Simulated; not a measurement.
# PtSe2 (layers cut from the bulk crystal): band gap by G0W0 on PBE, part 2 of 2

Wanted: the gap of PtSe2 (layers cut from the bulk crystal) with a many-body correction, and the time that it takes.

PBE, then G0W0 on it, plane waves, PAW. Known limits of the many-body steps: finite bands, screening cutoff and k mesh; no spin-orbit coupling in G0W0; no spin polarisation; screening cutoff under 40 eV in some runs.

So far. Step 2 (Relaxation): The program's warnings for this run: band table not solved further. Step 3 (The PBE band structure): Over mesh and path the gap is 1.385 eV, from k = (0.033, 0.033, 0.000) to k = (0.250, 0.000, 0.000). The least direct gap found is 1.579 eV, at k = (0.200, 0.000, 0.000). On the 6×6×1 mesh alone the same run gives 1.641 eV, so that mesh misses an edge of PBE: 1.641 − 1.385 = +0.256 eV. The program's warnings for this run: xc potential rough in thin density.

## Step 4: The quasiparticle correction

G0W0 replaces the xc potential by a self-energy built once from the orbitals of the start. Levels are corrected in the window of bands that the input names, at points of the mesh.

This step: G0W0 on PBE, plane waves, PAW.

The input, input.yaml:

```yaml
crystal:
  lattice:
    - [3.7096730211, 0.0, 0.0]
    - [-1.8548365106, 3.212671076, 0.0]
    - [0.0, 0.0, 28.5]
  atoms:
    - { symbol: Se, position: [0.6666666667, 0.3333333333, 0.4536101987] }
    - { symbol: Pt, position: [0.0, 0.0, 0.5] }
    - { symbol: Se, position: [0.3333333333, 0.6666666667, 0.5463898013] }
  periodic: [true, true, false]
kpoints:
  mp_grid: { grid: [6, 6, 1] }
hamiltonian:
  xc: pbe
scf:
  occupations: { method: fixed }
  convergence: { dr2_threshold: 1.0e-10 }
gw:
  n_empty_bands: 451
  ecut_chi: 70.0
  qp_bands: [v2, c2]
  qp_kpoints: band_edges
  screening: { model: contour_deformation }
```

The run is started by

```sh
$ dft run input.yaml --threads 3 --pin off --max-ram 92160MiB --backend cuda --events-out ev --progress --plain --runs-dir out --devices 1 --max-vram 13GiB
```

Numbers of over 12 decimals in the logs are rounded to 6 here.

Output:

```text
GPUs: using 1 of 1 available (devices: 1).
[...]
GPU FFT provider: cuFFT
GPU libraries: cuBLAS 13.8.2, cuFFT 12.4.0, cuSOLVER 12.3.4
Crystal: 3 atoms, lattice volume = 339.662 Å³
Basis set: ecut = 420 eV, 6671 PW (Γ)
Bands: 30, of which v1, the nominal top of the filled ones, is band 25 counted from 1 (24 counted from 0)
Symmetry: 12 space group operations
[...]
k-points: 7 of 36
[...]
GPU buffer pool allocated for 120000 grid points (all kernels)
[...]
SCF iter   1: F=—  HF=-23462.357883 eV  |F-HF|=—  |Δ(HF+E_count)|=         —  Δρ=1.50e-3  dr2=8.33e-3  ethr=1.77e-3  ⟨swp⟩=6.3  Hψ=877  notcnv=0  defer=21
[...]
SCF iter   9: F=-23462.350236 eV  HF=-23462.350236 eV  |F-HF|=1.46e-11  |Δ(HF+E_count)|=  9.68e-10  Δρ=1.44e-7  dr2=8.32e-11  ethr=1.00e-12  ⟨swp⟩=19.4  Hψ=1189  notcnv=0
SCF 1 converged in 9 iterations: F = -23462.350236 eV  dr2 = 8.32e-11
[...]
the band table was solved once the SCF had ended and its energy, with any forces and stress, was formed, with the checks that follow a solve (1239 applications of the Hamiltonian). They found nothing against the state; the energy, forces and stress were not computed again (output.eigenvalues in the input reference)
[...]
G₀W₀ screening: q 1/7
[... further progress lines ...]
SCF converged after 9 iterations
Free energy (F): -23462.350236 eV
[...]
Internal energy: -23462.350236 eV  (E = F + TS)
E sigma→0 (E₀):  -23462.350236 eV
Fermi energy:    -5.668929 eV
[...]
--- Band table (eV; the first three rows and the last of 7) ---
  k-point 0: bands = [... 21 lower, -6.9595, -6.3264, -5.6689, -5.6689, -2.6999, -2.6999, -1.1514 (-1.1516°), -0.4460, ... 1 higher]
  k-point 1: bands = [... 21 lower, -7.6512, -5.9422, -5.8656, -5.7362, -4.0280, -3.0202, -0.3488 (-0.3499°), -0.0366, ... 1 higher]
  k-point 2: bands = [... 21 lower, -7.9806, -7.0672, -6.5020, -6.2755, -3.8722, -3.0717, -0.6850, 0.8252, ... 1 higher]
  k-point 6: bands = [... 21 lower, -8.1990, -7.9652, -6.6466, -6.6466, -3.8840, -3.8840, 0.3920, 2.4556, ... 1 higher]
  ° read free of the cell's end (the report's vacuum.weakly_bound_levels)
--- G₀W₀: contour deformation, 7 samples at zero and on the imaginary axis and 1 off it, 36 q-points, 451 empty bands' worth ---
  eigenvalues of the whole cell's RPA ε∞ on this k-mesh (on a slab, of 1 + 4πα/V) = 1.1656, 4.2463, 4.2463; static W/v taken at q = 0 is 0.454013
  bands read: the sum over 476 bands ends inside a degenerate multiplet in 1 slot, whose members it reads at an even weight; the widest, k=6: bands 476 to 477 (counted from 1) at 1/2 each
  gw.qp_kpoints: band_edges: 6 of 7 stored k-points solved, in 1 pass; an edge of the gap read off the rows below is read off those points alone
    valence top: of the k-points left out ik 3 came nearest to being solved in a further pass, in band 25 (counted from 1, as in the quasiparticle table): it holds the edge there only if its correction is more favourable than any solved in that band by at least 1.459 eV; those differ by 0.054 eV
    conduction bottom: of the k-points left out ik 3 came nearest to being solved in a further pass, in band 26 (counted from 1, as in the quasiparticle table): it holds the edge there only if its correction is more favourable than any solved in that band by at least 0.767 eV; those differ by 0.062 eV
    ik  band        ε_KS         Σx   Σc(E_QP)       V_xc       Z   E_QP_lin       E_QP  E_QP is
     0    24     -5.6689   -17.6595     1.2845   -16.0734  0.7122    -5.9739    -5.9704  root
     0    25     -5.6689   -17.6595     1.2845   -16.0734  0.7122    -5.9739    -5.9704  root
     0    26     -2.6999   -16.9661    -2.9878   -20.5348  0.6752    -2.1003    -2.1191  root
     0    27     -2.6999   -16.9661    -2.9878   -20.5348  0.6752    -2.1003    -2.1191  root
     1    24     -5.8656   -20.8886     2.2171   -18.3369  0.7059    -6.2048    -6.2001  root
     1    25     -5.7362   -19.4594     1.7018   -17.4530  0.7121    -6.0444    -6.0408  root
     1    26     -4.0280   -16.0617    -2.4819   -19.0715  0.7203    -3.4890    -3.5001  root
     1    27     -3.0202   -16.3351    -3.0097   -19.9201  0.6897    -2.4181    -2.4449  root
     2    24     -6.5020   -21.2583     2.4053   -18.5230  0.7004    -6.8375    -6.8321  root
     2    25     -6.2755   -20.6186     2.4062   -17.8572  0.6944    -6.6369    -6.6307  root
     2    26     -3.8722   -16.2658    -2.6150   -19.4177  0.7124    -3.3228    -3.3352  root
     2    27     -3.0717   -16.2808    -3.0852   -19.9465  0.6885    -2.4663    -2.4913  root
     4    24     -6.3725   -23.7712     3.0274   -20.4185  0.6944    -6.7030    -6.6978  root
     4    25     -5.7502   -19.5237     1.9232   -17.2577  0.7067    -6.0979    -6.0930  root
     4    26     -3.9289   -15.1792    -2.7136   -18.4115  0.7156    -3.3988    -3.4102  root
     4    27     -3.8163   -16.0818    -2.7709   -19.4167  0.7122    -3.2382    -3.2524  root
     5    24     -7.0808   -21.6161     2.9515   -18.3138  0.6737    -7.4404    -7.4315  root
     5    25     -6.3153   -22.4824     2.7077   -19.4422  0.6974    -6.6530    -6.6478  root
     5    26     -3.8955   -15.7015    -2.6995   -18.9282  0.7125    -3.3564    -3.3684  root
     5    27     -3.3769   -16.5737    -3.1277   -20.2948  0.6956    -2.7630    -2.7835  root
     6    24     -6.6466   -25.2057     3.4472   -21.4392  0.6878    -6.9713    -6.9659  root
     6    25     -6.6466   -25.2057     3.4472   -21.4392  0.6878    -6.9713    -6.9659  root
     6    26     -3.8840   -15.8173    -2.8777   -19.2469  0.7094    -3.3184    -3.3321  root
     6    27     -3.8840   -15.8173    -2.8777   -19.2469  0.7094    -3.3184    -3.3321  root
```

The job ended after 23 s (1 × NVIDIA H100 80GB HBM3 (shared by 6 runs) with 3 threads of AMD EPYC 7R13 (Zen 3), shared host; peak memory 1.8 GiB; 37 s of CPU time).

Numbers from this step:

```yaml
bands_summed: 476
plane_waves_in_the_screening_matrix: 477
q_points_in_the_mesh: 36
g0w0_gap_over_the_corrected_points: 2.470 eV
k_of_the_valence_top: 0, 0, 0
k_of_the_conduction_bottom: 0, 0.1667, 0
starting_gap_on_the_mesh: 1.641 eV
z_at_the_valence_top: 0.7122
z_at_the_conduction_bottom: 0.7203
least_direct_g0w0_gap_over_the_corrected_points: 2.541 eV
```

Over 6 of 7 irreducible mesh points the G0W0 gap is 2.470 eV, from k = Γ to k = (0.000, 0.167, 0.000). The PBE gap of this run on the mesh is 1.641 eV. The two states that bound the G0W0 gap lie that far apart at the start, so the correction of the gap is 2.470 − 1.641 = +0.829 eV.

Labels follow the order of the start: v1 is the top filled band, c1 the lowest empty one; levels that stay degenerate share a row, the window can cut a multiplet, doubted levels are not marked in this list, bands outside the window were not corrected, and the list may be a part of the corrected levels. The levels before and after the correction (eV, zero at the valence-band top of each column):

|  | conduction bottom | valence top |
| --- | --- | --- |
| Kohn-Sham | 1.64 | 0.00 |
| G0W0 | 2.47 | 0.00 |

```csv
,level,occupation,energy (eV)
Kohn-Sham,Γ v2-v1,2,0.000
Kohn-Sham,Γ c1-c2,0,2.969
Kohn-Sham,(0 0.167 0) v2,2,-0.197
Kohn-Sham,(0 0.167 0) v1,2,-0.067
Kohn-Sham,(0 0.167 0) c1,0,1.641
Kohn-Sham,(0 0.167 0) c2,0,2.649
G0W0,Γ v2-v1,2,0.000
G0W0,Γ c1-c2,0,3.851
G0W0,(0 0.167 0) v2,2,-0.230
G0W0,(0 0.167 0) v1,2,-0.070
G0W0,(0 0.167 0) c1,0,2.470
G0W0,(0 0.167 0) c2,0,3.526
```

The parts of the quasiparticle energy for the two states that bound the G0W0 gap, in eV on the run's own scale (QP = start + Σx + Σc − Vxc, with Σc at the quasiparticle energy):

```
             edge                      k  band   start       Σx      Σc      Vxc      Z      QP
      valence top                      Γ    24  −5.669  −17.660   1.284  −16.073  0.712  −5.970
conduction bottom  (0.000, 0.167, 0.000)    26  −4.028  −16.062  −2.482  −19.072  0.720  −3.500
```

## Step 5: Spin-orbit coupling

This run has two-component orbitals with spin-orbit coupling.

This step: DFT, PBE with spin-orbit coupling, plane waves, PAW.

input.yaml, the sections that differ from step 4:

```yaml
kpoints:
  mp_grid: { grid: [6, 6, 1] }
  band_path:
    path:
      - [0.0, 0.0, 0.0]
      - [0.5, 0.0, 0.0]
      - [0.3333333333, 0.3333333333, 0.0]
      - [0.0333333333, 0.0333333333, 0.0]
      - [0.25, 0.0, 0.0]
      - [0.2, 0.0, 0.0]
    npoints: 1
scf:
  occupations: { method: fixed }
  n_extra_bands: 10
magnetization:
  noncollinear: true
  spin_orbit: true
output:
  eigenvalues: true
  forces: true
  stress: true
# crystal, hamiltonian: as in step 4
# gw: removed
```

Output:

```text
[...]
GPUs: using 1 of 1 available (devices: 1).
[...]
non-collinear run that drives no moment, with spin-orbit: no starting moment large enough to seed its density (crystal.atoms[].spin), no starting occupations that ask for one, no magnetisation constraint and no magnetic field, so the semilocal B_xc is pinned to zero
[...]
GPU FFT provider: cuFFT
GPU libraries: cuBLAS 13.8.2, cuFFT 12.4.0, cuSOLVER 12.3.4
Crystal: 3 atoms, lattice volume = 339.662 Å³
Basis set: ecut = 420 eV, 6671 PW (Γ), exchange–correlation on 50×50×384 points (8 copies of the dense FFT grid, shifted against one another)
Bands: 60, of which v1, the nominal top of the filled ones, is band 50 counted from 1 (49 counted from 0)
Symmetry: 12 space group operations + 12 with time reversal
[...]
k-points: 7 of 36
Projection manifold: j_resolved (fully-relativistic pseudo-atomic orbitals)
[...]
GPU buffer pool allocated for 120000 grid points (all kernels)
[...]
SCF iter   1: F=—  HF=-23498.125852 eV  |F-HF|=—  |Δ(HF+E_count)|=         —  Δρ=3.60e-2  dr2=4.64e0  dr2_m=0.00e0 (ungated)  ethr=3.10e-3  |M|=0.00e0 ∫|m|=0.00e0 μB  |m|>n=0.0e0 m-floor=0.0e0 τ_xc=0.0e0  β_m=0.30  ⟨swp⟩=5.9  Hψ=890  notcnv=0  defer=42
[...]
spin=Noncollinear: Resta preconditioning applied to the charge; magnetization (m_x, m_y, m_z) channels mix plain (no charge-response kernel on spin).
SCF iter   2: F=—  HF=-23497.358410 eV  |F-HF|=—  |Δ(HF+E_count)|=   7.67e-1  Δρ=1.36e-2  dr2=4.05e-1  dr2_m=0.00e0 (ungated)  ethr=3.10e-3  |M|=0.00e0 ∫|m|=0.00e0 μB  |m|>n=0.0e0 m-floor=0.0e0 τ_xc=0.0e0  β_m=0.29  ⟨swp⟩=3.9  Hψ=502  notcnv=0  defer=42
[...]
SCF iter   9: F=-23497.289762 eV  HF=-23497.289762 eV  |F-HF|=7.09e-9  |Δ(HF+E_count)|=   1.53e-7  Δρ=1.25e-6  dr2=5.26e-9  dr2_m=0.00e0 (ungated)  ethr=2.00e-10  |M|=0.00e0 ∫|m|=0.00e0 μB  |m|>n=0.0e0 m-floor=0.0e0 τ_xc=0.0e0  ⟨swp⟩=31.6  Hψ=1777  notcnv=0
SCF 1 converged in 9 iterations: F = -23497.289762 eV  dr2 = 5.26e-9
[...]
SCF converged after 9 iterations
Magnetization: |M| = 0.0000 μB,  M = (+0.0000, +0.0000, +0.0000) μB
Absolute magnetization: 0.0000 μB (∫|m|)
  site 0: m = (+0.0000, +0.0000, +0.0000) μB, |m| = 0.0000 μB  (R = 1.04 Å)
  site 1: m = (+0.0000, +0.0000, +0.0000) μB, |m| = 0.0000 μB  (R = 1.04 Å)
  site 2: m = (+0.0000, +0.0000, +0.0000) μB, |m| = 0.0000 μB  (R = 1.04 Å)
Free energy (F): -23497.289762 eV
[...]
Internal energy: -23497.289762 eV  (E = F + TS)
E sigma→0 (E₀):  -23497.289762 eV
Fermi energy:    -5.467910 eV
[...]
--- Forces (eV/Å), atoms counted from 1 ---
  atom   1  Se     0.00000000     0.00000000    -0.09233394
  atom   2  Pt     0.00000000     0.00000000     0.00000000
  atom   3  Se    -0.00000000    -0.00000000     0.09233394
  max |Σ_I F_I| component: 8.67e-19 eV/Å
--- 2D stress c σ (N/m, compression-positive) ---
        1.261618       0.000000       0.000000
        0.000000       1.261618       0.000000
        0.000000       0.000000       0.000000
  P = ½ c Tr σ = 1.2616 N/m
--- Band table (eV; the first three rows and the last of 7) ---
  k-point 0: bands = [... 46 lower, -5.8327, -5.8327, -5.4679, -5.4679, -2.7249, -2.7249, -2.6797, -2.6797, ... 6 higher]
  k-point 1: bands = [... 46 lower, -5.8190, -5.8190, -5.6011, -5.6011, -4.0195, -4.0195, -3.0226, -3.0226, ... 6 higher]
  k-point 2: bands = [... 46 lower, -6.5966, -6.5966, -6.1281, -6.1281, -3.8529, -3.8529, -3.0733, -3.0733, ... 6 higher]
  k-point 6: bands = [... 46 lower, -6.7102, -6.7102, -6.5291, -6.5291, -3.8774, -3.8774, -3.8652, -3.8652, ... 6 higher]
  ° read free of the cell's end (the report's vacuum.weakly_bound_levels)
```

Wall time 7.8 s (1 × NVIDIA H100 80GB HBM3 (shared by 6 runs) with 3 threads); peak memory 1.1 GiB.

This step gave:

| Property | Result |
| --- | --- |
| gap | 1.209 eV |
| valence top at | Γ |
| conduction bottom at | k = (0.250, 0.000, 0.000) |
| least direct gap | 1.432 eV |
| cell height | 28.5 Å |
| thickness between outer atoms | 2.644 Å |
| ionisation potential (top face) | 5.468 eV |
| electron affinity (top face) | 4.259 eV |

Over mesh and listed points the gap is 1.209 eV, from k = Γ to k = (0.250, 0.000, 0.000). The least direct gap found is 1.432 eV, at k = (0.200, 0.000, 0.000). On the 6×6×1 mesh alone the same run gives 1.448 eV, so that mesh misses an edge of PBE+SOC: 1.448 − 1.209 = +0.239 eV. PBE+SOC against PBE: 1.209 − 1.385 = −0.176 eV. Mesh, set of files and cutoff are the same, but the valence top lies at another k point, so this need not be the shift of one pair of states. The spin-orbit run sees mesh and listed points alone, so its gap is an upper bound: the coupling can move an edge off these points, and the change over the zone, its sign included where it is small, is not known.

## Step 6: Side by side

Each gap is the least one over the points named; times are wall times on shared hosts, not benchmarks. A G0W0 time includes the run's own self-consistent start. Runs with listed points see these and the mesh alone, so an edge that moves elsewhere is missed. Rows marked * are further runs, not shown as steps, whose inputs differ from the G0W0 step on the same start in the columns given; solver thresholds can differ too.

| level | mesh | files, cutoff | bands summed, screening | points | gap (eV) | valence top | conduction bottom | least direct gap (eV) | time |
| --- | --- | --- | --- | --- | --- | --- | --- | --- | --- |
| PBE | 6×6×1 | soft_2 PAW, 420 eV | - | mesh and path | 1.385 | (0.033, 0.033, 0.000) | (0.250, 0.000, 0.000) | 1.579 | 8.6 s |
| PBE+SOC | 6×6×1 | soft_2 PAW, 420 eV | - | mesh and listed points | 1.209 | Γ | (0.250, 0.000, 0.000) | 1.432 | 7.8 s |
| G0W0@PBE* | 6×6×1 | soft_2 PAW, 420 eV | 205, 38 eV | 6 of 7 irreducible mesh points | 2.390 | Γ | (0.000, 0.167, 0.000) | 2.473 | 14 s |
| G0W0@PBE | 6×6×1 | soft_2 PAW, 420 eV | 476, 70 eV | 6 of 7 irreducible mesh points | 2.470 | Γ | (0.000, 0.167, 0.000) | 2.541 | 23 s |

## Step 7: Outcome

```yaml
pbe_gap_over_mesh_and_path: 1.385 eV, from k = (0.033, 0.033, 0.000) to k = (0.250, 0.000, 0.000)
g0w0_pbe_gap_over_6_of_7_irreducible_mesh_points: 2.470 eV, from k = Γ to k = (0.000, 0.167, 0.000)
pbe_soc_gap_over_mesh_and_listed_points: 1.209 eV
gw_settings: 6×6×1 mesh, 451 empty bands, screening to 70 eV
known_limits: finite bands, screening cutoff and k mesh; no spin-orbit coupling in G0W0; no spin polarisation; screening cutoff under 40 eV in some runs
```

Over 6 of 7 irreducible mesh points the G0W0 gap is 2.470 eV, from k = Γ to k = (0.000, 0.167, 0.000). The PBE gap of this run on the mesh is 1.641 eV. The two states that bound the G0W0 gap lie that far apart at the start, so the correction of the gap is 2.470 − 1.641 = +0.829 eV. The valence state moves by −5.970 − (−5.669) = −0.301 eV and the conduction state by −3.500 − (−4.028) = +0.528 eV, on the run's own scale; with 205 bands the edge states move by +0.022 and +0.771 eV, so the split between the edges depends on the bands and cutoff. Over mesh and path, PBE puts the valence top at k = (0.033, 0.033, 0.000) and conduction bottom at k = (0.250, 0.000, 0.000), where no G0W0 correction was computed. The G0W0 gap over the whole zone is therefore not known from this run; at its settings it can only be equal to or under the 2.470 eV found, and no correction is carried over from another point. For the start itself the gap is 1.385 eV over mesh and path and 1.641 eV on the mesh of the G0W0 run. From 205 bands and 38 eV to 476 bands and 70 eV the gap moves by 2.470 − 2.390 = +0.080 eV; bands and screening cutoff rise together, so their parts are not told apart. Two runs can't test a law of convergence, so the limit is not known. PBE+SOC against PBE: 1.209 − 1.385 = −0.176 eV. Mesh, set of files and cutoff are the same, but the valence top lies at another k point, so this need not be the shift of one pair of states. The spin-orbit run sees mesh and listed points alone, so its gap is an upper bound: the coupling can move an edge off these points, and the change over the zone, its sign included where it is small, is not known. What spin-orbit coupling does to the G0W0 levels was not computed, so no sum with the G0W0 gap is formed. The G0W0 runs are scalar-relativistic. The runs have no spin polarisation, and the cell holds Pt; whether a magnetic state lies lower is not shown here. Where d states form a band edge, one-shot GW is known to depend on its start; the orbital character of the edges was not analysed here. No pair of G0W0 runs that differ in the mesh alone is shown (6×6×1 is a supercell whose nearest images lie 22 Å apart), so the error from the mesh is not known here. G0W0 is shown with one set of atomic data (soft_2 PAW), so the error from the files is not known here. A screening cutoff under 40 eV is crude: G0W0@PBE with 205 bands at 38 eV.

[Paths, hosts, dates, memory and timing lines, banners, echoed tables and standing remarks are left out of the program output.]

[Logs are printed without paths, hosts, clocks, repeated set-up lines and the standing remarks that a program may print on its own settings, such as how far it seeks lower states.]

[Runs of the session that timed out or met a known fault of the program may be left out.]

[Cells called generated may have been cut or substituted from an entry of the Crystallography Open Database or the Materials Project.]

[Hosts, paths, dates, database ids (printed as entryN), source tags and the programs' standing remarks are cut or masked in the printed files.]
